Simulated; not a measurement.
## Ga2O3 (R-3c): O_i (6-fold void), q = +1

One charge state (+1) of a self-interstitial in Ga2O3 (R-3c), run in a cell of 80 host atoms with 1 O put in.

Calculated with an electronic-structure code; plane-wave PAW DFT, PBEsol; relaxation and single points of a defect supercell at fixed charge in a uniform background.

**1. The structure**

The cell holds 81 atoms: 32 Ga and 49 O. Its edges and angles: a = 10.665 Å, b = 10.665 Å, c = 10.665 Å, α = 55.9°, β = 55.9°, γ = 55.9°. It derives from Ga2O3 (space group R-3c). Nearest the centre at fractional (0.011, 0.009, 0.480): O81 at 0.00 Å, Ga61 at 1.95 Å, Ga13 at 1.95 Å, O49 at 1.95 Å, O6 at 1.95 Å, O55 at 2.08 Å, O28 at 2.08 Å, O80 at 2.21 Å. The cell carries charge +1.

Known beforehand: the electronic dielectric constant, (4.48, 4.48, 4.34), and the static one, (13.08, 13.08, 18.82), from a response run on this crystal (DFPT, PBEsol) at that run's own cell.

The cell's shortest repeat is 10.0 Å.

The run is spin-polarised, with the moment locked to 1 μB.

**2. Geometry, PBEsol**

Each atom starts 0.05 Å or so off its site in a random direction. Forces are taken at one point at (¼, ¼, ¼). The cell holds 1 electron fewer than the neutral one, with a uniform background that keeps it neutral on the whole. The electron count is odd, so at least one spin is unpaired; this run locks the moment at 1 μB.

File qp1_M1.relax/input.yaml:

```yaml
crystal:
  lattice:
    - [5.00103267, 2.88734759, 8.96582704]
    - [-5.00103267, 2.88734759, 8.96582704]
    - [0.0, -5.77469509, 8.96582708]
  atoms:
    - { symbol: Ga, position: [0.42786234, 0.42786234, 0.42786234] }
    - { symbol: Ga, position: [0.32213766, 0.32213766, 0.32213766] }
    - { symbol: Ga, position: [0.07213766, 0.07213766, 0.07213766] }
    - { symbol: Ga, position: [0.17786234, 0.17786234, 0.17786234] }
    - { symbol: O, position: [0.375, 0.2236078, 0.0263922] }
    - { symbol: O, position: [0.2236078, 0.0263922, 0.375] }
    - { symbol: O, position: [0.0263922, 0.375, 0.2236078] }
    - { symbol: O, position: [0.125, 0.2763922, 0.4736078] }
    - { symbol: O, position: [0.4736078, 0.125, 0.2763922] }
    - { symbol: O, position: [0.2763922, 0.4736078, 0.125] }
    - { symbol: Ga, position: [0.42786234, 0.42786234, 0.92786234] }
    - { symbol: Ga, position: [0.32213766, 0.32213766, 0.82213766] }
    - { symbol: Ga, position: [0.07213766, 0.07213766, 0.57213766] }
    - { symbol: Ga, position: [0.17786234, 0.17786234, 0.67786234] }
    - { symbol: O, position: [0.375, 0.2236078, 0.5263922] }
    - { symbol: O, position: [0.2236078, 0.0263922, 0.875] }
    - { symbol: O, position: [0.0263922, 0.375, 0.7236078] }
    - { symbol: O, position: [0.125, 0.2763922, 0.9736078] }
    - { symbol: O, position: [0.4736078, 0.125, 0.7763922] }
    - { symbol: O, position: [0.2763922, 0.4736078, 0.625] }
    - { symbol: Ga, position: [0.42786234, 0.92786234, 0.42786234] }
    - { symbol: Ga, position: [0.32213766, 0.82213766, 0.32213766] }
    - { symbol: Ga, position: [0.07213766, 0.57213766, 0.07213766] }
    - { symbol: Ga, position: [0.17786234, 0.67786234, 0.17786234] }
    - { symbol: O, position: [0.375, 0.7236078, 0.0263922] }
    - { symbol: O, position: [0.2236078, 0.5263922, 0.375] }
    - { symbol: O, position: [0.0263922, 0.875, 0.2236078] }
    - { symbol: O, position: [0.125, 0.7763922, 0.4736078] }
    - { symbol: O, position: [0.4736078, 0.625, 0.2763922] }
    - { symbol: O, position: [0.2763922, 0.9736078, 0.125] }
    - { symbol: Ga, position: [0.42786234, 0.92786234, 0.92786234] }
    - { symbol: Ga, position: [0.32213766, 0.82213766, 0.82213766] }
    - { symbol: Ga, position: [0.07213766, 0.57213766, 0.57213766] }
    - { symbol: Ga, position: [0.17786234, 0.67786234, 0.67786234] }
    - { symbol: O, position: [0.375, 0.7236078, 0.5263922] }
    - { symbol: O, position: [0.2236078, 0.5263922, 0.875] }
    - { symbol: O, position: [0.0263922, 0.875, 0.7236078] }
    - { symbol: O, position: [0.125, 0.7763922, 0.9736078] }
    - { symbol: O, position: [0.4736078, 0.625, 0.7763922] }
    - { symbol: O, position: [0.2763922, 0.9736078, 0.625] }
    - { symbol: Ga, position: [0.92786234, 0.42786234, 0.42786234] }
    - { symbol: Ga, position: [0.82213766, 0.32213766, 0.32213766] }
    - { symbol: Ga, position: [0.57213766, 0.07213766, 0.07213766] }
    - { symbol: Ga, position: [0.67786234, 0.17786234, 0.17786234] }
    - { symbol: O, position: [0.875, 0.2236078, 0.0263922] }
    - { symbol: O, position: [0.7236078, 0.0263922, 0.375] }
    - { symbol: O, position: [0.5263922, 0.375, 0.2236078] }
    - { symbol: O, position: [0.625, 0.2763922, 0.4736078] }
    - { symbol: O, position: [0.9736078, 0.125, 0.2763922] }
    - { symbol: O, position: [0.7763922, 0.4736078, 0.125] }
    - { symbol: Ga, position: [0.92786234, 0.42786234, 0.92786234] }
    - { symbol: Ga, position: [0.82213766, 0.32213766, 0.82213766] }
    - { symbol: Ga, position: [0.57213766, 0.07213766, 0.57213766] }
    - { symbol: Ga, position: [0.67786234, 0.17786234, 0.67786234] }
    - { symbol: O, position: [0.875, 0.2236078, 0.5263922] }
    - { symbol: O, position: [0.7236078, 0.0263922, 0.875] }
    - { symbol: O, position: [0.5263922, 0.375, 0.7236078] }
    - { symbol: O, position: [0.625, 0.2763922, 0.9736078] }
    - { symbol: O, position: [0.9736078, 0.125, 0.7763922] }
    - { symbol: O, position: [0.7763922, 0.4736078, 0.625] }
    - { symbol: Ga, position: [0.92786234, 0.92786234, 0.42786234] }
    - { symbol: Ga, position: [0.82213766, 0.82213766, 0.32213766] }
    - { symbol: Ga, position: [0.57213766, 0.57213766, 0.07213766] }
    - { symbol: Ga, position: [0.67786234, 0.67786234, 0.17786234] }
    - { symbol: O, position: [0.875, 0.7236078, 0.0263922] }
    - { symbol: O, position: [0.7236078, 0.5263922, 0.375] }
    - { symbol: O, position: [0.5263922, 0.875, 0.2236078] }
    - { symbol: O, position: [0.625, 0.7763922, 0.4736078] }
    - { symbol: O, position: [0.9736078, 0.625, 0.2763922] }
    - { symbol: O, position: [0.7763922, 0.9736078, 0.125] }
    - { symbol: Ga, position: [0.92786234, 0.92786234, 0.92786234] }
    - { symbol: Ga, position: [0.82213766, 0.82213766, 0.82213766] }
    - { symbol: Ga, position: [0.57213766, 0.57213766, 0.57213766] }
    - { symbol: Ga, position: [0.67786234, 0.67786234, 0.67786234] }
    - { symbol: O, position: [0.875, 0.7236078, 0.5263922] }
    - { symbol: O, position: [0.7236078, 0.5263922, 0.875] }
    - { symbol: O, position: [0.5263922, 0.875, 0.7236078] }
    - { symbol: O, position: [0.625, 0.7763922, 0.9736078] }
    - { symbol: O, position: [0.9736078, 0.625, 0.7763922] }
    - { symbol: O, position: [0.7763922, 0.9736078, 0.625] }
    - { symbol: O, position: [0.011448, 0.008816, 0.479736] }
  host:
    repeats: [2, 2, 2]
    atoms:
      - { symbol: Ga, position: [0.85572467, 0.85572467, 0.85572467] }
      - { symbol: Ga, position: [0.64427533, 0.64427533, 0.64427533] }
      # ... 8 more atoms of the perfect host
total_charge: 1
basis:
  ecutwfc: 420
  xc_grid: 2
hamiltonian:
  xc: pbesol
  pseudopotentials: { kind: paw, paw: { folder: soft_1 }, xc_functional: pbe }
kpoints:
  mp_grid: { grid: [1, 1, 1], shift: [0.25, 0.25, 0.25] }
magnetization:
  spin_polarized: true
  initial_magnetization: 1
  spin_locking: { lock_magnetization: hard }
scf:
  occupations: { method: fixed }
  max_iter: 60
output:
  forces: true
  charged_corrections:
    epsilon: [4.48, 4.48, 4.34]
    static_epsilon: [13.08, 13.08, 18.82]
    defect_position: [0.011448, 0.008816, 0.479736]
relax:
  f_tol: 0.02
  max_steps: 80
  random_displacement: { amplitude: 0.05, seed: 8931 }
checkpoint:
  write: "../qp1_M1.relax.run"
  compress: false
  write_wavefunctions: true
  write_every: 100000
```

Command:

```sh
> dft run input.yaml --threads 4 --pin off --max-ram 15073MiB --backend cpu --events-out ev --progress --plain --runs-dir out
```

Numbers of over 12 decimals in the logs are rounded to 6 here.

Log:

```text
[... repeated set-up lines and file paths are left out, and long positions are rounded to six places ...]
Engine: dft, aarch64-unknown-linux-gnu
Pseudopotentials: kind: paw
Pseudopotential: Ga, paw, valence charge 13, recommended cutoff 420 eV (normal), soft_1/Ga.paw
Pseudopotential: O, paw, valence charge 6, recommended cutoff 420 eV (normal), soft_1/O.paw
Functional definition: PBEsol
  exchange = pbesol_x
  correlation = pbesol_c
Crystal: 81 atoms, lattice volume = 776.784 Å³
Basis set: ecut = 420 eV, 15215 PW (Γ), exchange–correlation on 144×144×144 points (8 copies of the dense FFT grid, shifted against one another)
Bands: 436, of which v1, the nominal top of the filled ones, is band 355 counted from 1 (354 counted from 0)
Symmetry: 1 space group operations
k-points: 1
Non-local potential: Ga, projectors of the file, l = 0: 2, l = 1: 2, l = 2: 3, l = 3: 1
Non-local potential: O, projectors of the file, l = 0: 2, l = 1: 2, l = 2: 1
PAW form: soft (Blöchl's): semilocal exchange-correlation on the pseudo side does not see the compensation charge
PAW frozen core: Ga, regenerated for the run's functional, and the local potential with it (the file was generated under x = pbe(κ = 0.804, μ = 0.219515), c = pbe(β = 0.066725))
PAW frozen core: O, regenerated for the run's functional, and the local potential with it (the file was generated under x = pbe(κ = 0.804, μ = 0.219515), c = pbe(β = 0.066725))
PAW one-centre angular grid: Ga, 590 points (default); XC on 64 Gauss nodes
PAW one-centre angular grid: O, 110 points (default); XC on 64 Gauss nodes
Initial density: superposition of atomic densities (chi_scale 0.1, normalization cell, long waves kept (reshape's long-wave potential 0.29 eV rms))
Starting moments: Σ|m| = 1 μB on 81 of 81 sites
Initial wavefunctions: pseudopotential atomic-orbital guess
Functional: x = pbesol(κ = 0.804, μ = 0.123457), c = pbesol(β = 0.046)
SCF iter   1: F=—  HF=-147317.985658 eV  |F-HF|=—  |Δ(HF+E_count)|=         —  Δρ=6.93e-2 (↑6.64e-2 ↓6.93e-2)  dr2=9.30e1  dr2_m=1.96e-2  M=1.000 μB ∫|m|=1.096 μB  β_m=0.30  ethr=3.10e-3  ⟨swp⟩=4.0  Hψ=2337  notcnv=0  defer=154
preconditioner: auto → Resta (q_TF=auto, 2.687 Å⁻¹)  ε∞=4.5  [insulator: Δε(μ)=0.371 eV  Ē_g=19.025 eV  n_scr=276 (ndim 8)  ℏωp=35.5 eV  f_vac=0.000  ε∞_Penn≈4.5]
spin=Collinear: Resta preconditioning applied to the charge; magnetization (m = ρ↑ − ρ↓) channel mixes plain (no charge-response kernel on spin).
SCF iter   2: F=—  HF=-147304.664190 eV  |F-HF|=—  |Δ(HF+E_count)|=    1.33e1  Δρ=4.50e-2 (↑4.50e-2 ↓4.38e-2)  dr2=2.66e1  dr2_m=3.58e-1  M=1.000 μB ∫|m|=1.029 μB  β_m=0.42  ethr=3.10e-3  ⟨swp⟩=4.0  Hψ=1670  notcnv=0  defer=159
SCF iter   3: F=—  HF=-147298.381263 eV  |F-HF|=—  |Δ(HF+E_count)|=    6.28e0  Δρ=2.65e-2 (↑2.49e-2 ↓2.65e-2)  dr2=1.03e1  dr2_m=3.63e-1  M=1.000 μB ∫|m|=1.065 μB  β_m=0.58  ethr=3.10e-3  ⟨swp⟩=3.0  Hψ=1668  notcnv=0  defer=157
SCF iter   4: F=—  HF=-147295.039648 eV  |F-HF|=—  |Δ(HF+E_count)|=    3.34e0  Δρ=1.41e-2 (↑1.41e-2 ↓1.21e-2)  dr2=3.57e0  dr2_m=1.87e-1  M=1.000 μB ∫|m|=1.114 μB  β_m=0.50  ethr=1.46e-3  ⟨swp⟩=2.5  Hψ=1614  notcnv=0  defer=159
SCF iter   5: F=—  HF=-147294.652648 eV  |F-HF|=—  |Δ(HF+E_count)|=   3.87e-1  Δρ=1.16e-2 (↑1.16e-2 ↓5.93e-3)  dr2=1.77e0  dr2_m=1.13e-1  M=1.000 μB ∫|m|=1.301 μB  β_m=0.46  ethr=5.03e-4  ⟨swp⟩=2.5  Hψ=1543  notcnv=0  defer=159
SCF iter   6: F=—  HF=-147294.638311 eV  |F-HF|=—  |Δ(HF+E_count)|=   1.43e-2  Δρ=5.30e-3 (↑5.30e-3 ↓3.69e-3)  dr2=5.28e-1  dr2_m=1.34e-2  M=1.000 μB ∫|m|=1.212 μB  β_m=0.47  ethr=2.50e-4  ⟨swp⟩=2.0  Hψ=786  notcnv=0  defer=159
SCF iter   7: F=—  HF=-147294.664299 eV  |F-HF|=—  |Δ(HF+E_count)|=   2.60e-2  Δρ=5.65e-3 (↑5.65e-3 ↓2.64e-3)  dr2=3.11e-1  dr2_m=4.47e-2  M=1.000 μB ∫|m|=1.155 μB  β_m=0.42  ethr=7.45e-5  ⟨swp⟩=2.0  Hψ=1428  notcnv=0  defer=159
SCF iter   8: F=—  HF=-147294.668528 eV  |F-HF|=—  |Δ(HF+E_count)|=   4.23e-3  Δρ=1.81e-3 (↑1.81e-3 ↓1.23e-3)  dr2=2.92e-2  dr2_m=7.57e-3  M=1.000 μB ∫|m|=1.242 μB  β_m=0.57  ethr=4.39e-5  ⟨swp⟩=2.0  Hψ=842  notcnv=0  defer=159
SCF iter   9: F=—  HF=-147294.687161 eV  |F-HF|=—  |Δ(HF+E_count)|=   1.86e-2  Δρ=3.06e-3 (↑3.06e-3 ↓1.46e-3)  dr2=4.19e-2  dr2_m=3.01e-2  M=1.000 μB ∫|m|=1.450 μB  β_m=0.57  ethr=4.12e-6  ⟨swp⟩=2.0  Hψ=1432  notcnv=0  defer=159
SCF iter  10: F=—  HF=-147294.709172 eV  |F-HF|=—  |Δ(HF+E_count)|=   2.20e-2  Δρ=4.24e-3 (↑4.24e-3 ↓2.37e-3)  dr2=2.81e-2  dr2_m=7.31e-2  M=1.000 μB ∫|m|=1.761 μB  β_m=0.78  ethr=4.12e-6  ⟨swp⟩=2.0  Hψ=1545  notcnv=0  defer=159
SCF iter  11: F=—  HF=-147294.730849 eV  |F-HF|=—  |Δ(HF+E_count)|=   2.17e-2  Δρ=4.36e-3 (↑4.36e-3 ↓2.58e-3)  dr2=3.55e-2  dr2_m=7.97e-2  M=1.000 μB ∫|m|=1.893 μB  β_m=0.23  ethr=3.96e-6  ⟨swp⟩=3.0  Hψ=1433  notcnv=0  defer=158
SCF iter  12: F=-147294.799926 eV  HF=-147294.777533 eV  |F-HF|=2.24e-2  |Δ(HF+E_count)|=   4.67e-2  Δρ=3.65e-3 (↑3.65e-3 ↓3.00e-3)  dr2=1.78e-2  dr2_m=6.63e-2  M=1.000 μB ∫|m|=2.154 μB  β_m=0.91  ethr=3.96e-6  ⟨swp⟩=3.0  Hψ=1435  notcnv=0  defer=159
[...]
relax step  15: F+E_penalty+E_count = -147298.99072872 eV  Δ(F+E_penalty+E_count) = -6.917e-3 eV  max|allowed force component| = 1.383e-1 eV/Å  Δτ_max = 0.1000 Å  (9 SCF iters, dr2 threshold 1.33e-6 eV, accepted)
relax step  16: F+E_penalty+E_count = -147298.99277864 eV  Δ(F+E_penalty+E_count) = -2.050e-3 eV  max|allowed force component| = 5.220e-2 eV/Å  Δτ_max = 0.0477 Å  (7 SCF iters, dr2 threshold 3.07e-6 eV, accepted)
relax step  17: F+E_penalty+E_count = -147298.99401998 eV  Δ(F+E_penalty+E_count) = -1.241e-3 eV  max|allowed force component| = 9.119e-2 eV/Å  Δτ_max = 0.0693 Å  (9 SCF iters, accepted)
relax step  18: F+E_penalty+E_count = -147298.99452812 eV  Δ(F+E_penalty+E_count) = -5.081e-4 eV  max|allowed force component| = 7.520e-2 eV/Å  Δτ_max = 0.0363 Å  (8 SCF iters, dr2 threshold 1.18e-6 eV, accepted)
relax step  19: F+E_penalty+E_count = -147298.99502363 eV  Δ(F+E_penalty+E_count) = -4.955e-4 eV  max|allowed force component| = 5.709e-2 eV/Å  Δτ_max = 0.0203 Å  (6 SCF iters, dr2 threshold 3.85e-6 eV, accepted)
relax step  20: F+E_penalty+E_count = -147298.99526101 eV  Δ(F+E_penalty+E_count) = -2.374e-4 eV  max|allowed force component| = 1.021e-2 eV/Å  Δτ_max = 0.0058 Å  (5 SCF iters, dr2 threshold 1.88e-6 eV, accepted)
[...]
relax step  21: F+E_penalty+E_count = -147298.99526165 eV  Δ(F+E_penalty+E_count) = -6.439e-7 eV  max|allowed force component| = 1.034e-2 eV/Å  Δτ_max = 0.0000 Å  (4 SCF iters, accepted)
NSCF: frozen V_eff on 1 k-points
the band table was solved once a step of the walk had ended and its energy, with any forces and stress, was formed, with the checks that follow a solve (3283 applications of the Hamiltonian). They found nothing against the state; [...]
SCF converged after 4 iterations
Magnetization: 1.0000 μB (355.0000 up, 354.0000 down)
Absolute magnetization: 1.0903 μB (∫|ρ↑−ρ↓|, with the PAW one-centre terms)
Spin contamination: 0.0021 ħ² per cell (⟨S²⟩ above its minimum at these occupations)
Per-site moments (μB) at R_I (Å): [(1.2241601850411107e-5, 0.794463), (-9.502854309985252e-6, 0.793633), (0.00101959, 0.792918), [... 78 left out ...]
Free energy (F): -147298.995262 eV
Harris-Foulkes:  -147298.995262 eV  (|F-HF|=6.93e-9)
Internal energy: -147298.995262 eV  (E = F + TS)
E sigma→0 (E₀):  -147298.995262 eV
Fermi energy:    9.394715 (↑ 9.237941, ↓ 9.394715) eV
--- Per-component energies (eV) ---
  E_band       = -4.414018
  E_kinetic    = 11867.184164
  E_local      = -51290.710490  (includes V_loc(G=0)·N_el)
  E_nonlocal   = -156.880829
  E_hartree    = 30745.108861
  E_xc         = -5430.439419
  E_vxc        = -6195.206268  (∫ρ·V_xc dr)
  E_paw        = -70487.998935  (= ΣΔE_a)
  E_vpaw       = -15719.051660  (= ΣTr[D̂ρ^β])
  E_aug_tail   = 0.031960  (compensation charges beyond the density's cutoff)
  E_ewald      = -62574.635014
  E_core_change = 29.344439  (= ΣΔE_core)
  E_smearing   = -0.000000  (= −TS)
  E_closure    = 0.000000  (closes the sum)
  E_deformation_potential = 18.664027  (in the stress; not in F)
  Σ components = -147298.995262   (vs F -147298.995262, Δ=0.00e0)
--- Forces (eV/Å), atoms counted from 1 ---
  atom   1  Ga    -0.00033995    -0.00049572    -0.00043531
  atom   2  Ga    -0.00056694     0.00033942     0.00029657
  [... 1 atom left out ...]
  atom   4  Ga    -0.00055454    -0.00137611     0.00032036
  [... 1 atom left out ...]
  atom   6  O      0.00386633     0.00470398    -0.00332253
  [... 6 atoms left out ...]
  atom  13  Ga    -0.00197776    -0.00390376     0.00318267
  [... 14 atoms left out ...]
  atom  28  O      0.00068142     0.00189718     0.00051539
  [... 8 atoms left out ...]
  atom  37  O     -0.00035048    -0.00322454    -0.00060154
  [... 11 atoms left out ...]
  atom  49  O      0.00080009    -0.00029094    -0.00328463
  [... 5 atoms left out ...]
  atom  55  O      0.00361086    -0.00689219    -0.00796146
  [... 5 atoms left out ...]
  atom  61  Ga    -0.00071317     0.00002592     0.00059984
  [... 18 atoms left out ...]
  atom  80  O      0.00058993     0.00444325     0.00456651
  atom  81  O     -0.01033981    -0.00207084    -0.00733887
  max |Σ_I F_I| component: 5.87e-5 eV/Å
--- Charged-cell corrections in eV (Makov–Payne, q = +1.000 e, ε = [13.080, 13.080, 18.820]) ---
  F (periodic)     = -147298.995262  (uncorrected; the corrections below are reported, never added to it)
  E_corr1          = +0.153049  (monopole, q²α_M/2ε̄L, of the cell on which ε is isotropic)
  F Makov-Payne    = -147298.842212  (F + E_corr1; no measured alignment; for a localised charge, not one spread in a band: unchecked)
  no potential alignment in this run, which stands beside a crystal: run the host's input off dft write-host-input, and read the two finished runs by dft place-levels (neither reads a slab, a wire or a sheet, whose cell leaves a vacuum)
--- Band table (eV) ---
  k-point 0 ↑: bands = ["-14.7261", "-9.7858", "-9.3384", "-9.0779", [... 428 left out ...] "20.7847", "20.8249", "20.9181", "20.9577"]
  k-point 0 ↓: bands = ["-14.2740", "-9.7789", "-9.3301", "-9.0681", [... 428 left out ...] "20.7911", "20.8325", "20.9263", "20.9658"]
--- Relaxed structure (21 steps of the walk, 20 accepted, 0 SCFs on fresh bases) ---
  F+E_penalty+E_count = -147298.99526165 eV   max|allowed force component| = 1.034e-2 eV/Å
  atoms:
    - { symbol: Ga, position: [0.426238, 0.428754, 0.425730] }
    - { symbol: Ga, position: [0.324386, 0.320299, 0.319460] }
    [... 1 atom left out ...]
    - { symbol: Ga, position: [0.178351, 0.174965, 0.181288] }
    [... 1 atom left out ...]
    - { symbol: O, position: [0.242517, 0.019435, 0.367605] }
    [... 6 atoms left out ...]
    - { symbol: Ga, position: [0.115945, 0.049366, 0.576584] }
    [... 14 atoms left out ...]
    - { symbol: O, position: [0.123029, 0.780407, 0.472868] }
    [... 8 atoms left out ...]
    - { symbol: O, position: [0.037369, 0.866334, 0.728387] }
    [... 11 atoms left out ...]
    - { symbol: O, position: [0.967696, 0.129556, 0.276062] }
    [... 5 atoms left out ...]
    - { symbol: O, position: [0.835591, 0.246993, 0.546853] }
    [... 5 atoms left out ...]
    - { symbol: Ga, position: [0.924370, 0.929799, 0.429471] }
    [... 18 atoms left out ...]
    - { symbol: O, position: [0.764372, 0.970512, 0.629722] }
    - { symbol: O, position: [-0.051671, 0.107487, 0.521501] }
```

The job ended after 19 min (4 threads of Arm Neoverse V2, shared host; peak memory 3.9 GiB; 73 min of CPU time).

Step by step:

| step | energy less that of the first step (eV) | largest force component (eV/Å) |
| --- | --- | --- |
| 1 | 0.0000 | 3.4611 |
| 2 | -1.6736 | 1.8496 |
| 3 | -1.9969 | 1.5485 |
| 4 | -2.2989 | 0.3081 |
| 5 | -2.3001 | 0.4619 |
| 6 | -2.3726 | 0.2804 |
| 7 | -2.5212 | 1.0144 |
| 8 | -2.7686 | 1.9400 |
| 9 | -3.2311 | 1.6486 |
| 10 | -3.6188 | 3.2134 |
| 11 | -3.9342 | 1.7828 |
| 12 | -4.1194 | 0.3643 |
| 13 | -4.0206 | 0.7283 |
| 14 | -4.1597 | 0.1459 |
| 15 | -4.1667 | 0.1383 |
| 16 | -4.1687 | 0.0522 |
| 17 | -4.1699 | 0.0912 |
| 18 | -4.1705 | 0.0752 |
| 19 | -4.1710 | 0.0571 |
| 20 | -4.1712 | 0.0102 |
| 21 | -4.1712 | 0.0103 |

Relaxation step 13 was tried and not accepted.

The atoms that moved most (Å, from the sites as typed, ahead of the random displacement, the mean shift of all atoms taken out):

| atom | dx | dy | dz | length |
| --- | --- | --- | --- | --- |
| O81 | -0.807 | -0.144 | 0.700 | 1.078 |
| Ga13 | 0.335 | 0.030 | 0.235 | 0.411 |
| O55 | -0.312 | -0.170 | 0.047 | 0.358 |
| Ga54 | -0.120 | -0.177 | -0.177 | 0.277 |
| O40 | 0.155 | 0.080 | 0.106 | 0.204 |
| Ga42 | -0.102 | 0.067 | -0.115 | 0.168 |
| O6 | 0.132 | 0.072 | 0.048 | 0.158 |
| Ga21 | 0.123 | 0.092 | 0.001 | 0.154 |

The largest force component ends at 0.0103 eV/Å, within the tolerance of 0.02 eV/Å. The energy fell by 4.17 eV, counted from the randomly displaced start.

Neighbours of O81 at the end:

| atom | distance (Å) |
| --- | --- |
| O55 | 1.347 |
| Ga13 | 1.858 |
| O37 | 2.374 |
| O49 | 2.389 |
| O6 | 2.465 |
| O80 | 2.470 |
| Ga54 | 2.529 |
| Ga42 | 2.590 |

Among the atoms that came to bonding distance: O55–O81 1.35 Å (from 2.08).

(Continued in part 2 of 2.)

[Logs are printed without paths, hosts, clocks, repeated set-up lines and the standing remarks that a program may print on its own settings, such as how far it seeks lower states.]

[Hosts, paths, dates, database ids (printed as entryN), source tags and the programs' standing remarks are cut or masked in the printed files.]

[A defect's name tells the site on which it was built; relaxed atoms can leave that site.]

[For some hosts the program warned that the k-mesh of the response run may be too coarse for force constants and the static dielectric constant; such warnings are not shown here.]
